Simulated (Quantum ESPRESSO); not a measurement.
# Monolayer T-ZrS2, strain -3 %: surface electronic structure

How far below the vacuum do the levels of monolayer T-ZrS2, strain -3 % lie, and where along the normal do they sit?

Calculated with Quantum ESPRESSO 7.5; DFT, PBEsol, plane waves, ultrasoft GBRV pseudopotentials, scalar-relativistic.

## Step 1: Set-up

The cell holds 3 atoms: 2 S and 1 Zr. Its edges and angles: a = 3.521 Å, b = 3.521 Å, c = 17.916 Å, α = 90.0°, β = 90.0°, γ = 120.0°. It derives from ZrS2. How the cell was made: sheets cut from a layered crystal; 1 sheet; biaxial strain (%): -3. Regions: L1, 1 atom (1 S); L2, 1 atom (1 Zr); L3, 1 atom (1 S). Vacuum lies along c.

## Step 2: Relaxation

Levels and vacuum steps follow bond lengths, so the atoms are relaxed first. A dispersion term is on.

File relax.in:

```
&control
  calculation = 'relax'
  prefix = 'pes'
  outdir = './tmp'
  pseudo_dir = './pp'
  tprnfor = .true.
  nstep = 45
  forc_conv_thr = 0.00117
/
&system
  ibrav = 0
  nat = 3
  ntyp = 2
  ecutwfc = 40.0
  ecutrho = 200.0
  occupations = 'smearing'
  nbnd = 20
  smearing = 'fd'
  degauss = 0.00147
  vdw_corr = 'dft-d3'
  dftd3_version = 4
/
&electrons
  conv_thr = 1.8e-08
  mixing_beta = 0.3
  electron_maxstep = 120
  mixing_mode = 'local-TF'
/
&ions
/
ATOMIC_SPECIES
S 32.0600 s_pbesol_v1.4.uspp.F.UPF
Zr 91.2240 zr_pbesol_v1.uspp.F.UPF
CELL_PARAMETERS angstrom
 3.521099070 0.000000000 0.000000000
 -1.760549534 3.049361243 0.000000000
 0.000000000 0.000000000 17.915640000
ATOMIC_POSITIONS crystal
S 0.333333333 0.666666667 0.581371360
Zr 0.000000000 0.000000000 0.500000000
S 0.666666667 0.333333333 0.418628640
K_POINTS automatic
6 6 1 0 0 0
```

Command:

```
> OMP_NUM_THREADS=1 mpirun -n 4 pw.x -nk 4 -in relax.in > relax.out
```

Log:

```text
Program PWSCF v.7.5 starts

     This program is part of the open-source Quantum ESPRESSO suite
     for quantum simulation of materials; please cite
         "P. Giannozzi et al., J. Phys.:Condens. Matter 21 395502 (2009);
         "P. Giannozzi et al., J. Phys.:Condens. Matter 29 465901 (2017);
         "P. Giannozzi et al., J. Chem. Phys. 152 154105 (2020);
          URL
     in publications or presentations arising from this work. More details at

     Parallel version (MPI & OpenMP), running on       4 processor cores
     Number of MPI processes:                 4
     Threads/MPI process:                     1

     MPI processes distributed on     1 nodes
     54542 MiB available memory on the printing compute node when the environment starts

     Current dimensions of program PWSCF are:
     Max number of different atomic species (ntypx) = 10
     Max number of k-points (npk) =  40000
     Max angular momentum in pseudopotentials (lmaxx) =  4
     Message from routine setup:
     using ibrav=0 with symmetry is DISCOURAGED, use correct ibrav instead

     K-points division:     npool     =       4
     Subspace diagonalization in iterative solution of the eigenvalue problem:
     a serial algorithm will be used

     G-vector sticks info
     --------------------
     sticks:   dense  smooth     PW     G-vecs:    dense   smooth      PW
     Sum         595     499    151                61767    44495    7461

     Using Slab Decomposition

     bravais-lattice index     =            0
     lattice parameter (alat)  =       6.6539  a.u.
     unit-cell volume          =    1298.1236 (a.u.)^3
     number of atoms/cell      =            3
     number of atomic types    =            2
     number of electrons       =        24.00
     number of Kohn-Sham states=           20
     kinetic-energy cutoff     =      40.0000  Ry
     charge density cutoff     =     200.0000  Ry
     scf convergence threshold =      1.8E-08
     mixing beta               =       0.3000
     number of iterations used =            8  local-TF  mixing
     energy convergence thresh.=      1.0E-04
     force convergence thresh. =      1.2E-03
     Exchange-correlation= SLA  PW   PSX  PSC
                           (   1   4  10   8   0   0   0)
     nstep                     =           45

     celldm(1)=   6.653913  celldm(2)=   0.000000  celldm(3)=   0.000000
     celldm(4)=   0.000000  celldm(5)=   0.000000  celldm(6)=   0.000000

     crystal axes: (cart. coord. in units of alat)
               a(1) = (   1.000000   0.000000   0.000000 )
               a(2) = (  -0.500000   0.866025   0.000000 )
               a(3) = (   0.000000   0.000000   5.088082 )

     reciprocal axes: (cart. coord. in units 2 pi/alat)
               b(1) = (  1.000000  0.577350 -0.000000 )
               b(2) = (  0.000000  1.154701  0.000000 )
               b(3) = (  0.000000 -0.000000  0.196538 )

     PseudoPot. # 1 for S  read from file:
     ./pp/s_pbesol_v1.4.uspp.F.UPF
     Pseudo is Ultrasoft + core correction, Zval =  6.0
     Generated by new atomic code, or converted to UPF format
     Using radial grid of  907 points,  6 beta functions with:
                l(1) =   0
                l(2) =   0
                l(3) =   1
                l(4) =   1
                l(5) =   2
                l(6) =   2
     Q(r) pseudized with  8 coefficients,  rinner =    1.300   1.300   1.300
                                                       1.300   1.300

     PseudoPot. # 2 for Zr read from file:
     ./pp/zr_pbesol_v1.uspp.F.UPF
     Pseudo is Ultrasoft + core correction, Zval = 12.0
     Generated by new atomic code, or converted to UPF format
     Using radial grid of  887 points,  6 beta functions with:
                l(1) =   0
                l(2) =   0
                l(3) =   1
                l(4) =   1
                l(5) =   2
                l(6) =   2
     Q(r) pseudized with  6 coefficients,  rinner =    1.200   1.200   1.200
                                                       1.200   1.200

     atomic species   valence    mass     pseudopotential
     S                 6.00    32.06000     S ( 1.00)
     Zr               12.00    91.22400     Zr( 1.00)

     12 Sym. Ops., with inversion, found

   Cartesian axes

     site n.     atom                  positions (alat units)
         1        S      tau(   1) = (  -0.0000000   0.5773503   2.9580650  )
         2        Zr     tau(   2) = (   0.0000000   0.0000000   2.5440409  )
         3        S      tau(   3) = (   0.5000000   0.2886751   2.1300168  )

     --------------------------------------------
     DFT-D3 Dispersion Correction (3-body terms):
     --------------------------------------------
       Reference C6 values for interpolation:

         atom   Coordination number   C6
         S          0.000           268.01
         S          0.995           261.99
         S          1.990           251.62
         Zr         0.000          3645.44
         Zr         1.935          1137.36
         Zr         3.911           917.38

       Values used:

         atom   Coordination number  R0_AB[au]  C6      C8
         S          3.253            3.128    251.62  12327.25
         Zr        10.263            3.836    917.38 152111.45
         S          3.253            3.128    251.62  12327.25

         Molecular C6 ( Ry / a.u.^6 ) =      3828.54

     number of k points=     7  Fermi-Dirac smearing, width (Ry)=  0.0015
                       cart. coord. in units 2pi/alat
        k(    1) = (   0.0000000   0.0000000   0.0000000), wk =   0.0555556
        k(    2) = (   0.0000000   0.1924501   0.0000000), wk =   0.3333333
        k(    3) = (   0.0000000   0.3849002   0.0000000), wk =   0.3333333
        k(    4) = (   0.0000000  -0.5773503   0.0000000), wk =   0.1666667
        k(    5) = (   0.1666667   0.2886751   0.0000000), wk =   0.3333333
        k(    6) = (   0.1666667   0.4811252   0.0000000), wk =   0.6666667
        k(    7) = (   0.3333333   0.5773503   0.0000000), wk =   0.1111111

     Dense  grid:    61767 G-vectors     FFT dimensions: (  30,  30, 160)

     Smooth grid:    44495 G-vectors     FFT dimensions: (  27,  27, 144)

     Estimated max dynamical RAM per process >      94.49 MB

     Estimated total dynamical RAM >     332.71 MB

     Initial potential from superposition of free atoms

     starting charge      23.9980, renormalised to      24.0000

     negative rho (up, down):  6.129E-02 0.000E+00
     Starting wfcs are   21 randomized atomic wfcs

     total cpu time spent up to now is        2.1 secs

[...]
End of self-consistent calculation

[...]
k = 0.0000-0.5774 0.0000 (  5558 PWs)   bands (ev):

[...]
k = 0.1667 0.4811 0.0000 (  5544 PWs)   bands (ev):

[...]
k = 0.3333 0.5774 0.0000 (  5505 PWs)   bands (ev):

[...]
4.0132   6.9089   7.5910   7.7435

     the Fermi energy is    -1.1453 ev

!    total energy              =    -147.53712292 Ry
     estimated scf accuracy    <          4.1E-10 Ry
     smearing contrib. (-TS)   =      -0.00000000 Ry
     internal energy E=F+TS    =    -147.53712292 Ry

     The total energy is F=E-TS. E is the sum of the following terms:
     one-electron contribution =    -652.79867691 Ry
     hartree contribution      =     327.11893782 Ry
     xc contribution           =     -34.46981023 Ry
     ewald contribution        =     212.65835475 Ry
     DFT-D3 Dispersion         =      -0.04592835 Ry

     convergence has been achieved in  12 iterations

     negative rho (up, down):  6.386E-02 0.000E+00

     Forces acting on atoms (cartesian axes, Ry/au):

     atom    1 type  1   force =     0.00000000    0.00000000    0.00009060
     atom    2 type  2   force =     0.00000000    0.00000000    0.00000000
     atom    3 type  1   force =     0.00000000    0.00000000   -0.00009060

     Total force =     0.000128     Total SCF correction =     0.000020
     SCF correction compared to forces is large: reduce conv_thr to get better values
     Energy error            =      2.5E-04 Ry
     Gradient error          =      9.1E-05 Ry/Bohr

     number of scf cycles    =   4
     number of bfgs steps    =   3

     energy             old  =    -147.5368739861 Ry
     energy             new  =    -147.5371229245 Ry

     CASE: energy            _new < energy            _old

     new trust radius        =       0.0003425611 bohr
     new conv_thr            =       0.0000000002 Ry

ATOMIC_POSITIONS (crystal)
S                0.3333333330        0.6666666670        0.5834272048
Zr               0.0000000000        0.0000000000        0.5000000000
S                0.6666666670        0.3333333330        0.4165727952

     XML data file
     NEW-OLD atomic charge density approx. for the potential

     negative rho (up, down):  6.386E-02 0.000E+00

     total cpu time spent up to now is       37.9 secs

     per-process dynamical memory:    54.1 Mb

     Self-consistent Calculation

     iteration #  1     ecut=    40.00 Ry     beta= 0.30
     Davidson diagonalization with overlap
     ethr =  1.00E-06,  avg # of iterations =  2.0

     Threshold (ethr) on eigenvalues was too large:
     Diagonalizing with lowered threshold

     Davidson diagonalization with overlap
     ethr =  1.01E-10,  avg # of iterations =  4.9

     negative rho (up, down):  6.386E-02 0.000E+00

     total cpu time spent up to now is       39.0 secs

     total energy              =    -147.53712296 Ry
     estimated scf accuracy    <       0.00000003 Ry

     iteration #  2     ecut=    40.00 Ry     beta= 0.30
     Davidson diagonalization with overlap
     ethr =  1.42E-10,  avg # of iterations =  1.0

     negative rho (up, down):  6.386E-02 0.000E+00

     total cpu time spent up to now is       39.8 secs

     total energy              =    -147.53712296 Ry
     estimated scf accuracy    <       0.00000002 Ry

     iteration #  3     ecut=    40.00 Ry     beta= 0.30
     Davidson diagonalization with overlap
     ethr =  6.82E-11,  avg # of iterations =  1.7

     negative rho (up, down):  6.386E-02 0.000E+00

     total cpu time spent up to now is       40.5 secs

     total energy              =    -147.53712296 Ry
     estimated scf accuracy    <          5.1E-10 Ry

     iteration #  4     ecut=    40.00 Ry     beta= 0.30
     Davidson diagonalization with overlap
     ethr =  2.12E-12,  avg # of iterations =  2.6

     negative rho (up, down):  6.386E-02 0.000E+00

     total cpu time spent up to now is       41.0 secs

     End of self-consistent calculation

          k = 0.0000 0.0000 0.0000 (  5565 PWs)   bands (ev):

[...]
3.7098   3.9835   4.3503   4.8218

          k = 0.0000 0.1925 0.0000 (  5571 PWs)   bands (ev):

[...]
3.6439   4.5989   4.9534   5.4972

          k = 0.0000 0.3849 0.0000 (  5542 PWs)   bands (ev):

[...]
3.9647   5.5077   5.9180   6.2132

          k = 0.0000-0.5774 0.0000 (  5558 PWs)   bands (ev):

   -50.1258 -28.4971 -28.2275 -28.1839 -13.3631 -12.6747  -6.2487  -4.6200
    -4.2348  -4.0830  -2.9362  -2.4104  -0.8269   2.2181   2.6826   4.2332
     4.5186   5.0943   5.7667   6.8424

          k = 0.1667 0.2887 0.0000 (  5543 PWs)   bands (ev):

   -50.1385 -28.3311 -28.2650 -28.1711 -13.4798 -13.1363  -5.0856  -4.7863
    -4.5475  -3.5587  -3.2810  -2.2469   0.4068   0.6757   2.1691   3.0867
     3.7786   5.4798   5.8930   6.4379

          k = 0.1667 0.4811 0.0000 (  5544 PWs)   bands (ev):

   -50.1258 -28.4452 -28.2405 -28.2259 -13.2078 -12.8506  -5.7332  -4.9821
    -4.1135  -3.8731  -3.5252  -2.9009   0.1525   1.5712   2.4518   3.4479
     4.9038   5.9524   6.3940   6.9704

          k = 0.3333 0.5774 0.0000 (  5505 PWs)   bands (ev):

   -50.1215 -28.3726 -28.3726 -28.2167 -12.9352 -12.9352  -5.1329  -5.1329
    -4.9373  -3.6547  -3.6547  -3.3718   1.1151   1.5910   1.5910   4.0128
     4.0128   6.9081   7.5912   7.7432

     the Fermi energy is    -1.1454 ev

!    total energy              =    -147.53712296 Ry
     estimated scf accuracy    <          1.2E-10 Ry
     smearing contrib. (-TS)   =      -0.00000000 Ry
     internal energy E=F+TS    =    -147.53712296 Ry

     The total energy is F=E-TS. E is the sum of the following terms:
     one-electron contribution =    -652.76498791 Ry
     hartree contribution      =     327.10194482 Ry
     xc contribution           =     -34.46958474 Ry
     ewald contribution        =     212.64143207 Ry
     DFT-D3 Dispersion         =      -0.04592719 Ry

     convergence has been achieved in   4 iterations

     negative rho (up, down):  6.386E-02 0.000E+00

     Forces acting on atoms (cartesian axes, Ry/au):

     atom    1 type  1   force =     0.00000000    0.00000000    0.00000709
     atom    2 type  2   force =     0.00000000    0.00000000    0.00000000
     atom    3 type  1   force =     0.00000000    0.00000000   -0.00000709

     Total force =     0.000010     Total SCF correction =     0.000025
     SCF correction compared to forces is large: reduce conv_thr to get better values
     Energy error            =      3.4E-08 Ry
     Gradient error          =      7.1E-06 Ry/Bohr

     bfgs converged in   5 scf cycles and   4 bfgs steps
     (criteria: energy <  1.0E-04 Ry, force <  1.2E-03 Ry/Bohr)

     End of BFGS Geometry Optimization

     Final energy             =    -147.5371229587 Ry

     File ./tmp/pes.bfgs deleted, as requested
Begin final coordinates

ATOMIC_POSITIONS (crystal)
S                0.3333333330        0.6666666670        0.5834272048
Zr               0.0000000000        0.0000000000        0.5000000000
S                0.6666666670        0.3333333330        0.4165727952
End final coordinates

     XML data file, charge density, pseudopotentials, collected wavefunctions

     Called by init_run:

     Called by electrons:

     Called by c_bands:

     Called by *egterg:

     Called by h_psi:
                                        0.00s GPU  (     440 calls)

     General routines

     Parallel routines

=------------------------------------------------------------------------------=
   JOB DONE.
=------------------------------------------------------------------------------=
Note: The following floating-point exceptions are signalling: IEEE_UNDERFLOW_FLAG
Note: The following floating-point exceptions are signalling: IEEE_UNDERFLOW_FLAG
Note: The following floating-point exceptions are signalling: IEEE_UNDERFLOW_FLAG
Note: The following floating-point exceptions are signalling: IEEE_UNDERFLOW_FLAG
```

The job ended after 42 s (4 MPI ranks of Intel Xeon Platinum 8375C at 2.90GHz (Ice Lake), shared host; 2.8 min of CPU time).

Relaxation path:

| step | energy less that of the first step (eV) | largest force (eV/Å) |
| --- | --- | --- |
| 1 | 0.0000 | 0.4763 |
| 2 | -0.0081 | 0.3489 |
| 3 | -0.0141 | 0.2087 |
| 4 | -0.0175 | 0.0023 |
| 5 | -0.0175 | 0.0002 |

The atoms that moved most (Å):

| atom | dx | dy | dz | length |
| --- | --- | --- | --- | --- |
| S1 | 0.000 | 0.000 | 0.037 | 0.037 |
| S3 | 0.000 | 0.000 | -0.037 | 0.037 |

The relaxed structure:

```xyz
3
Lattice="3.5211 0.0000 0.0000 -1.7605 3.0494 0.0000 0.0000 0.0000 17.9156" Properties=species:S:1:pos:R:3
S     0.0000    2.0329   10.4525
Zr    0.0000    0.0000    8.9578
S     1.7605    1.0165    7.4632
```

A gap read on the k-mesh alone can miss the band edges.

Numbers from this step:

| Property | Result |
| --- | --- |
| free energy | -2007.3448 eV |
| Fermi energy | -1.145 eV |
| gap on the k-mesh | 0.6288 eV |

The relaxation ends 5.8 meV an atom lower, with a largest force of 1.8e-4 eV/Å.

[end of part 1 of 3]

[Logs are printed without paths, hosts, clocks, repeated set-up lines and the standing remarks that a program may print on its own settings, such as how far it seeks lower states.]

[Hosts, paths, dates, database ids (printed as entryN), source tags and the programs' standing remarks are cut or masked in the printed files.]

[Maps of the electrostatic potential energy from the unnamed code leave out the sawtooth potential of an applied field or a dipole correction, so their vacuum need not be flat; work functions include it.]
